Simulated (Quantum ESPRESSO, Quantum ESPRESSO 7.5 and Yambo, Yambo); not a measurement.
## Excitons of BaS (Fm-3m): kernels and approximations

Wanted: excitons and ε₂ of BaS (Fm-3m), with cost.

Main program and level: Quantum ESPRESSO 7.5 and Yambo 5.3.0; PBE and many-body steps on it, plane waves.

## 1. The structure

The structure is cubic, space group Fm-3m (No. 225). Conventional cell: a = 6.388 Å, b = 6.388 Å, c = 6.388 Å, α = 90.00°, β = 90.00°, γ = 90.00°. Ba has 6 S at 3.19 Å nearest. Nearest to S lie 6 Ba at 3.19 Å. Farther neighbours and most contacts between anions are not listed.

Structure file:

```cif
data_structure
_symmetry_space_group_name_H-M 'Fm-3m'
_symmetry_Int_Tables_number 225
_cell_length_a 6.3875
_cell_length_b 6.3875
_cell_length_c 6.3875
_cell_angle_alpha 90.000
_cell_angle_beta 90.000
_cell_angle_gamma 90.000
_cell_volume 260.61
loop_
_atom_site_label
_atom_site_type_symbol
_atom_site_symmetry_multiplicity
_atom_site_Wyckoff_symbol
_atom_site_fract_x
_atom_site_fract_y
_atom_site_fract_z
_atom_site_occupancy
Ba1 Ba 4 a 0.00000 0.00000 0.00000 1
S1 S 4 b 0.50000 0.00000 0.00000 1
```

The cell and positions come from the Crystallography Open Database and are kept as given unless a step says otherwise. Spin-orbit coupling is left out unless a step names it.

## 2. Empty states on the mesh, 4×4×4 mesh, 279 bands

This step: Quantum ESPRESSO 7.5; DFT, PBE, plane waves, norm-conserving pseudopotentials.

The sums over transitions need many empty states on a uniform mesh; this step solves for them.

File pw.in:

```
&control
  calculation = 'nscf'
  prefix = 'x'
  outdir = 'o'
  pseudo_dir = 'pseudo'
/
&system
  ibrav = 0
  nat = 2
  ntyp = 2
  ecutwfc = 40.0
  nbnd = 279
  force_symmorphic = .true.
/
&electrons
  conv_thr = 1e-9
  electron_maxstep = 80
  diago_full_acc = .true.
  diago_thr_init = 5e-6
/
ATOMIC_SPECIES
  Ba 137.33 Ba.upf
  S 32.06 S.upf
CELL_PARAMETERS angstrom
  0.0000000000 3.1937500000 3.1937500000
  3.1937500000 0.0000000000 3.1937500000
  3.1937500000 3.1937500000 0.0000000000
ATOMIC_POSITIONS crystal
  Ba 0.0000000000 0.0000000000 0.0000000000
  S 0.5000000000 0.5000000000 0.5000000000
K_POINTS automatic
  4 4 4 0 0 0
```

Launch:

```sh
$ OMP_NUM_THREADS=1 mpirun -n 4 pw.x -nk 4 -in pw.in > pw.out
```

Log:

```text
Program PWSCF v.7.5 starts

     This program is part of the open-source Quantum ESPRESSO suite
     for quantum simulation of materials; please cite
         "P. Giannozzi et al., J. Phys.:Condens. Matter 21 395502 (2009);
         "P. Giannozzi et al., J. Phys.:Condens. Matter 29 465901 (2017);
         "P. Giannozzi et al., J. Chem. Phys. 152 154105 (2020);
     in publications or presentations arising from this work. More details at

     Atomic positions and unit cell read from directory:
     o/x.save/

     Message from routine setup:
[...]
56.5255  57.4844  58.5334  60.2248  60.2248  60.2865  60.2865  61.8529
     [... 23 further rows ...]
   141.1862 141.3847 141.3847 141.4942 141.6236 141.7061 141.9181 141.9181
   142.6543 142.8562 142.8562 147.2024 147.2024 147.4743 147.4743

          k = 0.3536 0.0000 0.0000 (  1876 PWs)   bands (ev):

     [... further k-points ...]

     highest occupied, lowest unoccupied level (ev):     5.8941    8.0404

     XML data file, pseudopotentials, collected wavefunctions

=------------------------------------------------------------------------------=
   JOB DONE.
=------------------------------------------------------------------------------=
```

The job ended after 13 s (4 MPI ranks of Arm Neoverse V2, shared host; peak memory 0.39 GiB).

Numbers from this step:

- gap: 2.146 eV
- k of the valence top: 0, 0, 0
- k of the conduction bottom: 0, -0.5, -0.5
- least direct gap: 2.272 eV
- k points computed: 8
- lowest point of the top converged band, above the valence top: 139.6856 eV

On this mesh the gap is 2.146 eV.

The density comes from a self-consistent run that is not shown.

## 3. Conversion and set-up

This step: Yambo 5.3.0; conversion and set-up on PBE, plane waves, norm-conserving pseudopotentials.

The states are converted to the many-body program's format and the q mesh is built.

Launch:

```sh
$ (cd o/x.save; p2y > p2y.log; mv SAVE ../..); yambo > setup.log
```

Log:

```text
 Yambo, version 5.3.0

 [02] CORE Variables Setup
 =========================

  [02.01] Unit cells
  ==================

  Cell kind             :  FCC
  Atoms in the cell     :  Ba  S
  number of Ba atoms    :  1
  number of S  atoms    :  1

  List of atomic masses
  Mass of Ba    :  137.3300
  Mass of S     :  32.06000

  List of atomic coordinates    : [cc]
  Ba1       :  0.000000  0.000000  0.000000  order 1
  S1       :  6.035313  6.035313  6.035313  order 2

  Alat factors          :  6.035313  6.035313  6.035313 [a.u.]
  Direct lattice volume :  439.6725 [a.u.]
[...]
==========================================

 IBZ Q-points                                      :   8
 BZ  Q-points                                      :   64

 K/Q-points units:
 rlu = crystal or reduced units; cc = cartesian coordinates; iku = interal k-units

 Q [1]          [rlu]:  0.000000  0.000000  0.000000
 Q [2]          [rlu]:  0.74313E-17  0.74313E-17  0.25000
 Q [3]          [rlu]: -0.14863E-16 -0.14863E-16 -0.50000
[...]
Q [7]          [rlu]: -0.14898E-16 -0.50000     -0.50000
 Q [8]          [rlu]:  0.250000 -0.500000 -0.250000

  [03.01] X indexes
  =================

   [03.01.01] Sigma indexes
   ========================

 [06] Game Over & Game summary
```

## 4. Screening and self-energy, 4×4×4 mesh, 279 bands, screening to 210.9 eV

G0W0 replaces the xc potential by the self-energy, built once from these orbitals. Only a window of levels is corrected, while the sums run over the empty bands that the input names.

This step: G0W0 on PBE, plane waves, norm-conserving pseudopotentials.

File gw1.in:

```
HF_and_locXC
gw0
dyson
ppa
em1d
rim_cut
RandQpts= 1000000
RandGvec= 1 RL
EXXRLvcs= 40 Ry
VXCRLvcs= 160 Ry
Chimod= "HARTREE"
% BndsRnXp
 1 | 279 |
%
NGsBlkXp= 15.5 Ry
% LongDrXp
 1 | 1 | 1 |
%
% GbndRnge
 1 | 279 |
%
DysSolver= "n"
ExtendOut
PPAPntXp= 27.21138 eV
% QPkrange
 1 | 1 | 7 | 10 |
 7 | 7 | 7 | 10 |
%
```

Launch:

```sh
$ OMP_NUM_THREADS=1 mpirun -n 4 yambo -F gw1.in -J gw1 -C gw1 > gw1.log
```

Log:

```text
 Yambo, version 5.3.0

 [02] CORE Variables Setup
 =========================

  [... cell, symmetries and grids as in the set-up ...]

  [02.05] Energies & Occupations
  ==============================

  [X] === General ===
  [X] Electronic Temperature                        :  0.000000  0.000000 [eV K]
  [X] Bosonic    Temperature                        :  0.000000  0.000000 [eV K]
  [X] Finite Temperature mode                       : no
  [X] El. density                                   :  0.24558E+24 [cm-3]
[...]
QP @ state[ 1 ] b range                          :   7  10
   QP @ state[ 2 ] K range                          :   7   7
   QP @ state[ 2 ] b range                          :   7  10
   GF energies kind                                 : Perdew, Burke & Ernzerhof(X)+Perdew, Burke & Ernzerhof(C)
   GF WF`s kind                                     : Perdew, Burke & Ernzerhof(X)+Perdew, Burke & Ernzerhof(C)
   Xs energies kind                                 : Perdew, Burke & Ernzerhof(X)+Perdew, Burke & Ernzerhof(C)
   Xs WF`s kind                                     : Perdew, Burke & Ernzerhof(X)+Perdew, Burke & Ernzerhof(C)

 [11] Game Over & Game summary
```

Numbers from this step:

| Quantity | Value |
| --- | --- |
| G0W0 gap on the points computed | 3.641 eV |
| starting gap on the mesh | 2.146 eV |
| k of the valence top | 0, 0, 0 |
| k of the conduction bottom | 0, -0.5, -0.5 |
| least direct G0W0 gap on the computed points | 3.785 eV |

The gap on the mesh goes from 2.15 eV to 3.64 eV, a correction of +1.49 eV.

The gap opens by 1.495 eV; the next steps shift the empty bands rigidly by 1.512 eV, the correction at the start's least direct gap.

## 5. Excitons

Optical absorption needs the electron-hole interaction, solved here in a basis of vertical transitions on the mesh.

This step: Bethe-Salpeter equation on PBE with a scissors shift, plane waves, norm-conserving pseudopotentials.

File bse3.in:

```
optics
bss
bse
em1s
dipoles
rim_cut
RandQpts= 1000000
RandGvec= 1 RL
Chimod= "HARTREE"
BSKmod= "SEX"
BSEmod= "resonant"
BSSmod= "d"
BSENGexx= 30 Ry
BSENGBlk= 6 Ry
% BSEQptR
 1 | 1 |
%
% BSEBands
 6 | 14 |
%
% BEnRange
 0 | 9 | eV
%
% BDmRange
 0.1 | 0.1 | eV
%
BEnSteps= 181
% BLongDir
 1 | 0 | 0 |
%
% BndsRnXs
 1 | 134 |
%
NGsBlkXs= 6 Ry
% LongDrXs
 1 | 1 | 1 |
%
% KfnQP_E
 1.512 | 1.0 | 1.0 |
%
WRbsWF
```

Launch:

```sh
$ OMP_NUM_THREADS=1 mpirun -n 4 yambo -F bse3.in -J bse3 -C bse3 > bse3.log
```

Log:

```text
 Yambo, version 5.3.0

 [02] CORE Variables Setup
 =========================

  [... cell, symmetries and grids as in the set-up ...]

  [02.05] Energies & Occupations
  ==============================

  [X] === General ===
  [X] Electronic Temperature                        :  0.000000  0.000000 [eV K]
  [X] Bosonic    Temperature                        :  0.000000  0.000000 [eV K]
  [X] Finite Temperature mode                       : no
  [X] El. density                                   :  0.24558E+24 [cm-3]
  [X] Fermi Level                                   :  5.894091 [eV]

  [X] === Gaps and Widths ===
  [X] Conduction Band Min                           :  2.146280 [eV]
  [X] Valence Band Max                              :  0.000000 [eV]
  [X] Filled Bands                                  :   8
  [X] Empty Bands                                   :    9  279
  [X] Direct Gap                                    :  2.272370 [eV]
  [X] Direct Gap localized at k                     :   7
  [X] Indirect Gap                                  :  2.146280 [eV]
  [X] Indirect Gap between kpts                     :   1   7
  [X] Last valence band width                       :  1.057937 [eV]
  [X] 1st conduction band width                     :  3.430145 [eV]

 [03] Transferred momenta grid and indexing
 ==========================================

 [BZ sampling] Q-grid is User defined and/or read from the database

 IBZ Q-points                                      :   8
 BZ  Q-points                                      :   64

 K/Q-points units:
 rlu = crystal or reduced units; cc = cartesian coordinates; iku = interal k-units

 Q [1]          [rlu]:  0.000000  0.000000  0.000000
 Q [2]          [rlu]:  0.74313E-17  0.74313E-17  0.25000
 Q [3]          [rlu]: -0.14863E-16 -0.14863E-16 -0.50000
 Q [4]          [rlu]:  0.74488E-17  0.25000      0.25000
 Q [5]          [rlu]:  0.16929E-16  0.25000      0.50000
 Q [6]          [rlu]: -0.14863E-16  0.25000     -0.25000
 Q [7]          [rlu]: -0.14898E-16 -0.50000     -0.50000
 Q [8]          [rlu]:  0.250000 -0.500000 -0.250000

  [03.01] X + BSE indexes
  =======================

   [03.01.01] Sigma indexes
   ========================

 [04] Coloumb potential Random Integration (RIM)
 ===============================================

  [04.01] RIM initialization
  ==========================

  * Diagonal components only detected *

  8 x (sBL volume)        :  0.070521 [a.u.]
  sBZ random points       :  1000000
  Points outside the sBZ  :   7987327
  RL volume               :  0.564170 [a.u.]
  Integrated volume       :  0.565065 [a.u.]

  [04.02] RIM integrals
  =====================

  Gamma point sphere radius             :  0.074942 [a.u.]
  Points outside the sphere             :   799513
  [Int_sBZ(q=0) 1/q^2]*(Vol_sBZ)^(-1/3) =:  7.764325
                                 should be <:  7.795600

  Summary of Coulomb integrals for non-metallic bands |Q|[au] RIM/Bare

  Q [1] 0.100000E-4 0.995988 * Q [2] 0.225398 1.066654
  Q [4] 0.260268 1.065697 * Q [6] 0.368074 1.027401
  Q [5] 0.431605 1.020783 * Q [3] 0.450797 1.018057
  Q [7] 0.520535 1.014668 * Q [8] 0.581976 1.011636

 [WARNING] [Xs] User bands 1-134 break level degeneracy

 [05] External/Internal QP corrections
 =====================================

 [QP_apply] Action to be applied: USER defined scissor

  [05.01]  QP corrections report
  ==============================

  [K+QP] === General ===
  [K+QP] Electronic Temperature                     :  0.000000  0.000000 [eV K]
  [K+QP] Bosonic    Temperature                     :  0.000000  0.000000 [eV K]
  [K+QP] Finite Temperature mode                    : no
  [K+QP] El. density                                :  0.24558E+24 [cm-3]
  [K+QP] Fermi Level                                :  0.000000 [eV]

  [K+QP] === Gaps and Widths ===
  [K+QP] Conduction Band Min                        :  3.658280 [eV]
  [K+QP] Valence Band Max                           :  0.000000 [eV]
  [K+QP] Filled Bands                               :   8
  [K+QP] Empty Bands                                :    9  279
  [K+QP] Direct Gap                                 :  3.784370 [eV]
  [K+QP] Direct Gap localized at k                  :   7
  [K+QP] Indirect Gap                               :  3.658280 [eV]
  [K+QP] Indirect Gap between kpts                  :   1   7
  [K+QP] Last valence band width                    :  1.057937 [eV]
  [K+QP] 1st conduction band width                  :  3.430145 [eV]

  [coarse-grid] Minimum Bare Gap        [ev]:  2.146280
  [coarse-grid] Minimum Gap Correction  [ev]:  1.512000

  Eqp @ K [1]
   -26.054      -11.096      -11.096      -11.096      -10.333     -0.86425E-11 -0.42287E-11   0.0000
    5.13783   5.41811   5.41811   5.41811   6.34213   6.34213  10.06774  16.22918
  Eqp @ K [2]
  -26.03225 -11.82731 -11.11473 -11.11473  -9.55549  -1.12801  -0.60809  -0.60809
    5.63216   6.29351   6.29351   6.92216   7.91455   7.91455  11.95739  13.46557
  Eqp @ K [3]
  -26.00989 -12.23507 -11.13359 -11.13359  -9.09612  -1.90432  -1.05794  -1.05794
    7.08843   7.18516   7.85878   7.85878  10.34424  10.34424  10.48577  10.48577
  Eqp @ K [4]
[...]
Eqp @ K [5]
[...]
4.97392   7.50689   8.31434   8.41973   8.62494   9.95745  10.24769  11.52774
  [... 2 further k-points ...]
  Eqp @ K [8]
  -25.99635 -11.63157 -11.43545 -11.43545  -9.70100  -1.09526  -0.46851  -0.46851
    5.81418   5.81418   7.83822   8.41434   9.07132  11.07521  12.08439  12.08439

 [06] Dipoles
 ============

  [06.01] Setup: observables and procedures
  =========================================

  [WARNING] [r,Vnl^pseudo] included in position and velocity dipoles.

  [WARNING] In case H contains other non local terms, these are neglected

 [07] Static Dielectric Matrix
 =============================

 [WR./bse3//ndb.em1s]------------------------------------------------------------
  Brillouin Zone Q/K grids (IBZ/BZ)                :    8   64    8   64
  RL vectors                                       :  2421 [WF]
  Coulomb cutoff potential                         : none
  Electronic Temperature                           :  0.000000 [K]
  Bosonic    Temperature                           :  0.000000 [K]
  Static diel. fun.  energies                      : Perdew, Burke & Ernzerhof(X)+Perdew, Burke & Ernzerhof(C)
  wavefunctions                                    : Perdew, Burke & Ernzerhof(X)+Perdew, Burke & Ernzerhof(C)
  Global Gauge                                     : length
  X matrix size                                    :  137
  X band range                                     :    1  134
  X e/h energy range                               : -1.000000 -1.000000 [eV]
  X Time ordering                                  : T
  X Hxc Kernel                                     : HARTREE
  X Drude frequency                                :  0.000000  0.000000
  X poles                                          :  100.0000 [o/o]
  RL vectors in the sum                            :  2421
  [r,Vnl] included                                 : yes
  Field direction                                  :  0.577350E-5  0.577350E-5  0.577350E-5
  BZ energy Double Grid                            : no
  BZ energy DbGd points                            : 0
  BZ Q point size factor                           : -1.000000
  X Optical Averaged directions                    : none

 [08] Bethe Salpeter Equation driver
 ===================================

  [08.01] Bethe Salpeter Equation @q1
  ===================================

   [08.01.01] Transition pre-analysis @q1
   ======================================

   [08.01.02] Transition Groups build-up @q1
   =========================================

   [BSK] Transition groups (total):  16
   [BSK] Size (resonant):  1152
   [BSK]         (total):  1152
   [BSK] N. of matrices :  1

   [08.01.03] Loading Dipoles @q1
   ==============================

   [08.01.04] Independent Particles properties @q1
   ===============================================

   ==========================================================

   [BSE] Exchange components :  1291
   [BSE] Correlation components :   137   459

    [08.01.05.01] Screened interaction header I/O
    =============================================

    [08.01.05.02] Main kernel loop
    ==============================

    [08.01.05.03] Wave-Function Phases
    ==================================

    [BSE] WF phases found       :  50.46296 [o/o]

   [08.01.06] BSE solver(s) @q1
   ============================

   [08.01.07] Diago Solver @q1
   ===========================

 [11] Game Over & Game summary
```

Numbers from this step:

```yaml
transitions_in_the_window: 1152
direct_gap_of_the_transition_levels: 3.784 eV
lowest_state: 3.291 eV
first_strong_exciton_over_a_fiftieth_of_the_strongest_listed: 3.309 eV
binding_of_the_lowest_state_below_the_direct_gap: 0.4938 eV
coulomb_term_of_one_mesh_cell: 0.5360 eV
```

The binding is 0.92 times the screened Coulomb term of one mesh cell (0.54 eV), so it is not shown settled.

The lowest state lies at 3.291 eV, 0.494 eV under the direct gap.

Lines within 3 meV are set at the lowest of them, and the highest group, which the list may cut short, is left out. Exciton lines, with heights relative to the strongest:

```
position (eV)  lines merged  strength, relative
        3.291             3                 0.0
        3.309             3                 100
        3.667             2                 0.0
        3.676             1                 0.0
        3.987             3                 0.0
        4.018             3                  95
        4.041             3                 0.0
        4.059             3                 0.0
```

The ε₂ has structure finer than the step of the table below, so its rows give means over 0.2 eV, whole bins alone (the curve runs from 0 to 9 eV). Peaks (eV: height): BSE 3.30: 6.42, 4.65: 6.43, 5.00: 7.20, 5.80: 16.7, 6.50: 15.3, 7.15: 7.03, 8.40: 7.36; no electron-hole interaction 5.60: 7.99, 6.40: 10.1, 6.95: 9.84, 7.30: 7.65, 7.60: 7.81, 8.25: 8.17, 8.90: 6.95.

Field along x; broadening 0.1 eV; transition window only. Limits: finite bands, cutoff and mesh; no spin-orbit coupling; exciton not shown settled in the k mesh. The ε₂ by photon energy; means over each step:

```
photon energy (eV)     BSE  no electron-hole interaction
               0.2  0.0335                        0.0237
               0.4  0.0366                        0.0254
               0.6  0.0401                        0.0274
               0.8  0.0443                        0.0297
               1.0  0.0492                        0.0322
               1.2  0.0552                        0.0352
               1.4  0.0625                        0.0387
               1.6  0.0718                        0.0429
               1.8  0.0839                        0.0479
               2.0   0.100                        0.0541
               2.2   0.124                        0.0620
               2.4   0.160                        0.0723
               2.6   0.224                        0.0865
               2.8   0.362                         0.107
               3.0   0.804                         0.142
               3.2    3.44                         0.208
               3.4    3.93                         0.381
               3.6    1.24                          1.22
               3.8    1.69                          3.25
               4.0    5.01                          1.13
               4.2    2.25                         0.912
               4.4    1.69                          2.97
               4.6    4.76                          3.05
               4.8    4.36                          1.04
               5.0    6.43                          1.53
               5.2    3.48                          2.49
               5.4    2.55                          3.40
               5.6    6.42                          6.50
               5.8    14.5                          2.61
               6.0    5.20                          2.12
               6.2    3.32                          5.46
               6.4    9.01                          8.65
               6.6    10.4                          3.72
               6.8    6.55                          5.45
               7.0    4.16                          8.44
               7.2    5.90                          5.74
               7.4    4.41                          6.25
               7.6    4.38                          7.16
               7.8    3.16                          5.38
               8.0    3.81                          5.84
               8.2    4.10                          7.33
               8.4    6.13                          5.95
               8.6    3.85                          4.78
               8.8    3.31                          4.93
```

(Part 1 of 3 ends here.)

[Paths, hosts, dates, memory and timing lines, banners, echoed tables and standing remarks are left out of the program output.]

[Logs are printed without paths, hosts, clocks, repeated set-up lines and the standing remarks that a program may print on its own settings, such as how far it seeks lower states.]

[Runs of the session that timed out or met a known fault of the program may be left out.]

[Hosts, paths, dates, database ids (printed as entryN), source tags and the programs' standing remarks are cut or masked in the printed files.]
